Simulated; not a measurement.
# Quasi-harmonic thermodynamics of BeSe (F-43m)

How much does BeSe expand with temperature?

What experiment has found for this phase:
- bulk modulus 92 GPa near room temperature (given in “High-Throughput Prediction of Finite-Temperature Properties using the Quasi-Harmonic Approximation”, 2016, arXiv:1603.06924)

Calculated with an electronic-structure code; DFT RPBE, scalar-relativistic, plane waves, PAW.

The database entry behind the starting cell differs from later determinations by our own check (about 1.3 % short), so it need not match the best structure at ambient conditions.

**1. The structure**

The structure is cubic, space group F-43m (No. 216). Conventional cell: a = 5.070 Å, b = 5.070 Å, c = 5.070 Å, α = 90.00°, β = 90.00°, γ = 90.00°. Nearest to Be lie 4 Se at 2.20 Å. Nearest to Se lie 4 Be at 2.20 Å. Farther neighbours and most contacts between anions are not listed.

**2. A first coarse run**

Before spending time, one coarse run tells the gap and the pressure of the starting cell.

input.yaml reads:

```yaml
crystal:
  lattice:
    - [0.0, 2.535, 2.535]
    - [2.535, 0.0, 2.535]
    - [2.535, 2.535, 0.0]
  atoms:
    - { symbol: Be, position: [0.0, 0.0, 0.0] }
    - { symbol: Se, position: [0.25, 0.25, 0.25] }
kpoints:
  mp_grid: { grid: [6, 6, 6] }
hamiltonian:
  xc: rpbe
scf:
  occupations: { method: gaussian, width: 0.1 }
output:
  forces: true
  stress: true
  eigenvalues: true
```

Command:

```bash
$ dft run input.yaml --threads 4 --pin off --max-ram 8192MiB --backend cpu --events-out ev --progress --plain --runs-dir out
```

Then come: finding the static equilibrium; A second relaxation; tight relaxation; A faulty attempt; the quasi-harmonic study. Settings of the main run: cutoff 487.2 eV, 8×8×8 k-mesh, fixed occupations, highest temperature 800 K, 4×4×4 q-mesh.

Before running: what should come out for the volume expansion coefficient at 298 K?

Near room temperature BeSe expands by 25.9 × 10⁻⁶/K in volume by RPBE, with C_P = 20.4 J/(mol K) per mole of atoms and B_T = 67.3 GPa. C_P at room temperature is 82 % of the classical 3R an atom, so the stiffest modes are still partly frozen out. A measured bulk modulus near room temperature is 92 GPa (arXiv:1603.06924); the calculated 67.3 GPa differs by -27 %. The table does not say whether its value is isothermal or adiabatic.

| Item | Value |
| --- | --- |
| volume expansion coefficient at 298 K | 25.90 1e-6/K |
| C_P at 298 K | 20.37 J/mol-atom/K |
| isothermal bulk modulus at 298 K | 67.33 GPa |
| Grüneisen parameter at 298 K | 0.9372 |
| volume at 298 K | 18.05 Å³/atom |
| principal linear expansion coefficients at 298 K | 8.632, 8.632, 8.632 1e-6/K |

The interpolation has no quadrupole term, so branches near the zone centre are less sure, since this crystal has sites that are not centres of inversion. The PAW files were made for PBE and are used here under another functional, for which the program regenerates the frozen cores. The cell of these runs is 9 % larger in volume than the database cell; frequencies and all that rests on them shift with it.

Wall times in the study that this comes from, which may hold more runs than are used here (RPBE, BeSe, 2 atoms), all on 4 threads of Arm Neoverse V2, shared host:

| run | k-mesh | cutoff | q-mesh | runs | wall time |
| --- | --- | --- | --- | --- | --- |
| SCF | 6×6×6 | 420 eV | – | 1 | 0.35 s |
| cell relaxation | 8×8×8 | 420 eV | – | 3 | 1 to 2 s each |
| DFPT phonons and thermal expansion (altered settings) | 8×8×8 | 487.2 eV | – | 1 | 80 s |
| DFPT phonons and thermal expansion | 8×8×8 | 487.2 eV | 4×4×4 | 1 | 5.7 min |

[Logs are printed without paths, hosts, clocks, repeated set-up lines and the standing remarks that a program may print on its own settings, such as how far it seeks lower states.]

[Hosts, paths, dates, database ids (printed as entryN), source tags and the programs' standing remarks are cut or masked in the printed files.]

[A step with changed settings may run another functional than the one named; its input shows which.]
